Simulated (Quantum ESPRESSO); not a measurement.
## Fixed-spin-moment curve of MnPd

How stiff is the total moment of MnPd, and does E(M) have further minima?

Calculated with Quantum ESPRESSO 7.5; LDA; plane waves with GBRV 1.5 LDA potentials, no spin-orbit coupling.

Report form: the programs' logs are mostly left out.

## (1) Starting point

The structure is tetragonal, space group P4/mmm (No. 123). The conventional cell has a = 2.877 Å, b = 2.877 Å, c = 3.585 Å, α = 90.00°, β = 90.00°, γ = 90.00°. Mn has 8 Pd at 2.71 Å and 4 Mn at 2.88 Å nearest. Nearest to Pd lie 8 Mn at 2.71 Å and 4 Pd at 2.88 Å. Farther neighbours are not listed.

The cell comes from the Crystallography Open Database.

## (2) No moment imposed

The input, pw.in:

```
&CONTROL
  calculation = 'scf'
  prefix = 'pwscf'
  outdir = './tmp'
  pseudo_dir = './pseudo'
  disk_io = 'nowf'
/
&SYSTEM
  ibrav = 0
  celldm(1) = 8
  nat = 2
  ntyp = 2
  ecutwfc = 40
  ecutrho = 280
  nbnd = 24
  occupations = 'smearing'
  smearing = 'fd'
  degauss = 0.00999582
  nspin = 2
  starting_magnetization(1) = 0.2333
  starting_magnetization(2) = 0
/
&ELECTRONS
  conv_thr = 4d-09
  electron_maxstep = 150
  mixing_beta = 0.3
/
ATOMIC_SPECIES
Mn     54.9380 mn_lda_v1.5.uspp.F.UPF
Pd    106.4200 pd_lda_v1.4.uspp.F.UPF
CELL_PARAMETERS alat
   0.6795927575685    0.0000000000000    0.0000000000000
   0.0000000000000    0.6795927575685    0.0000000000000
   0.0000000000000    0.0000000000000    0.8468335195979
ATOMIC_POSITIONS crystal
Mn      0.0000000000    0.0000000000    0.0000000000
Pd      0.5000000000    0.5000000000    0.5000000000
K_POINTS automatic
10 10 10 0 0 0
```

Started as:

```
$ OMP_NUM_THREADS=1 mpirun -n 2 pw.x -nk 2 -in pw.in > pw.out
```

Elapsed: 50 s, on 2 MPI ranks of Intel Xeon Platinum 8259CL at 2.50GHz (Skylake/Cascade Lake), shared host; peak memory 0.26 GiB.

Spin moment in the atom's sphere by atom:

```
atom  spin moment in the atom's sphere (μB)
 Mn1                                   3.77
 Pd2                                   0.36
```

Read from the output:

- smearing term TS: 0.07701 eV
- magnetization: 4.267 μB
- absolute magnetization: 4.31 μB
- final state: ferromagnetic

## (3) Moment fixed at 0 μB

The two spin channels are filled to separate Fermi energies, so that the total moment meets the target. Half of the up one less the down one is the slope dE/dM.

Changes to pw.in since step 2:

```diff
@@ -14,3 +14,3 @@
   ecutrho = 280
-  nbnd = 24
+  nbnd = 26
   occupations = 'smearing'
@@ -19,4 +19,5 @@
   nspin = 2
-  starting_magnetization(1) = 0.2333
+  starting_magnetization(1) = 0.0117
   starting_magnetization(2) = 0
+  tot_magnetization = 0
 /
```

Run time: 65 s. Hardware: 2 MPI ranks; peak memory 0.26 GiB; 2.2 min of CPU time.

Read from the output:

```yaml
magnetization: 0 μB
absolute_magnetization: 0 μB
half_the_difference_of_the_two_fermi_energies: 0 meV
largest_moment: 0 μB
```

## (4) Moment fixed at 0.576 μB

Changes to pw.in since step 3:

```diff
@@ -19,5 +19,5 @@
   nspin = 2
-  starting_magnetization(1) = 0.0117
+  starting_magnetization(1) = 0.0384
   starting_magnetization(2) = 0
-  tot_magnetization = 0
+  tot_magnetization = 0.576
 /
```

Elapsed: 59 s, on 2 MPI ranks; peak memory 0.26 GiB; 2 min of CPU time.

Spin moment in the atom's sphere by atom:

```
atom  spin moment in the atom's sphere (μB)
 Mn1                                  0.616
 Pd2                                 -0.035
```

Read from the output:

```
magnetization                                 : 0.576 μB
absolute magnetization                        : 0.683 μB
half the difference of the two Fermi energies : -121.2 meV
```

## (5) Moment fixed at 1.152 μB

Changes to pw.in since step 4:

```diff
@@ -19,5 +19,5 @@
   nspin = 2
-  starting_magnetization(1) = 0.0384
+  starting_magnetization(1) = 0.0768
   starting_magnetization(2) = 0
-  tot_magnetization = 0.576
+  tot_magnetization = 1.152
 /
```

The job ended after 53 s (2 MPI ranks; peak memory 0.26 GiB; 1.8 min of CPU time).

Numbers from this step:

```yaml
magnetization: 1.152 μB
absolute_magnetization: 1.313 μB
half_the_difference_of_the_two_fermi_energies: -207.4 meV
largest_moment: 1.201 μB
```

## (6) What a mistake does

As a test, an input with a fault in it is run.

The input, pw.in:

```
&CONTROL
  calculation = 'scf'
  prefix = 'pwscf'
  outdir = './tmp'
  pseudo_dir = './pseudo'
  disk_io = 'nowf'
/
&SYSTEM
  ibrav = 0
  nat = 2
  ntyp = 2
  ecutwfc = 40
  ecutrho = 280
  nbnd = 24
  occupations = 'smearing'
  smearing = 'fd'
  degauss = 0.00999582
  nspin = 2
  starting_magnetization(1) = 0.2333
  starting_magnetization(2) = 0
/
&ELECTRONS
  conv_thr = 4d-09
  electron_maxstep = 100
  mixing_beta = 0.003
  mixing_ndim = 1
/
ATOMIC_SPECIES
Mn     54.9380 mn_lda_v1.5.uspp.F.UPF
Pd    106.4200 pd_lda_v1.4.uspp.F.UPF
CELL_PARAMETERS angstrom
   2.8770000000    0.0000000000    0.0000000000
   0.0000000000    2.8770000000    0.0000000000
   0.0000000000    0.0000000000    3.5850000000
ATOMIC_POSITIONS crystal
Mn      0.0000000000    0.0000000000    0.0000000000
Pd      0.5000000000    0.5000000000    0.5000000000
K_POINTS automatic
10 10 10 0 0 0
```

Elapsed: 4 min, on 2 MPI ranks; peak memory 0.25 GiB.

Residual by cycle:

cycle, log10 residual and a bar from the least value:
```
        1        1.8 ##############################
        6        1.2 #####################
       12        0.9 #################
       17        0.8 ###############
       22        0.7 ##############
       28        0.7 ############
       33        0.5 ###########
       39        0.3 #######
       44        0.2 #####
       49        0.1 ####
       55        0.0 ##
       60       -0.1
```

The run was cut off at its time limit.

After 60 cycles the residual stands at 0.72.

The fault put into the input: mixing far too weak.

## (7) All moments

The runs not shown differ in the target, the start and the number of states alone. The point at 4.27 μB is the free run, entered with slope zero.

Table of energy over the lowest by total spin moment:

```
total spin moment (μB a cell)  energy over the lowest (meV a cell)
                         0.00                                  914
                         0.58                                  878
                         1.15                                  781
                         1.73                                  646
                         2.30                                  490
                         2.88                                  321
                         3.46                                  151
                         4.03                                 19.7
                         4.27                                    0
                         4.61                                 61.2
                         5.18                                  447
                         5.76                                 1248
```

Table of dE/dM by total spin moment:

```
total spin moment (μB a cell)  dE/dM (meV/μB)
                         0.00         -0.0163
                         0.58            -121
                         1.15            -207
                         1.73            -256
                         2.30            -284
                         2.88            -301
                         3.46            -279
                         4.03            -148
                         4.27               0
                         4.61             354
                         5.18            1020
                         5.76            1720
```

Table of largest site moment by total spin moment:

```
total spin moment (μB a cell)  largest site moment (μB)
                         0.00                    9.1e-6
                         0.58                     0.616
                         1.15                      1.20
                         1.73                      1.75
                         2.30                      2.26
                         2.88                      2.76
                         3.46                      3.22
                         4.03                      3.62
                         4.27                      3.77
                         4.61                      3.95
                         5.18                      4.18
                         5.76                      4.36
```

## (8) Results

```yaml
moment_of_the_free_run: 4.27 μB a cell
energy_at_zero_total_moment: 914 meV a cell over the lowest
delta_e_delta_m2_from_the_lowest_point_to_4p61_and_to_4p03_mu_b: 525 and 357 meV/μB²
```

**Reading.** At zero total moment the site moments vanish, so the 914 meV a cell is the energy of forming them. The points show one minimum alone. The cell holds one seeded atom, so opposed orders, which may lie lower, cannot form in it. Energies are free energies at an electronic temperature of 1580 K, which lowers moments and differences where the moments are itinerant.

[Logs and program files are shortened in this print: banners, set-up blocks, solver, clock and traceback lines can be left out without a mark of their own.]

[Logs are printed without paths, hosts, clocks, repeated set-up lines and the standing remarks that a program may print on its own settings, such as how far it seeks lower states.]

[Hosts, paths, dates, database ids (printed as entryN), source tags and the programs' standing remarks are cut or masked in the printed files.]

[Where a cell is said to come from a database of computed structures, the database is the Materials Project.]
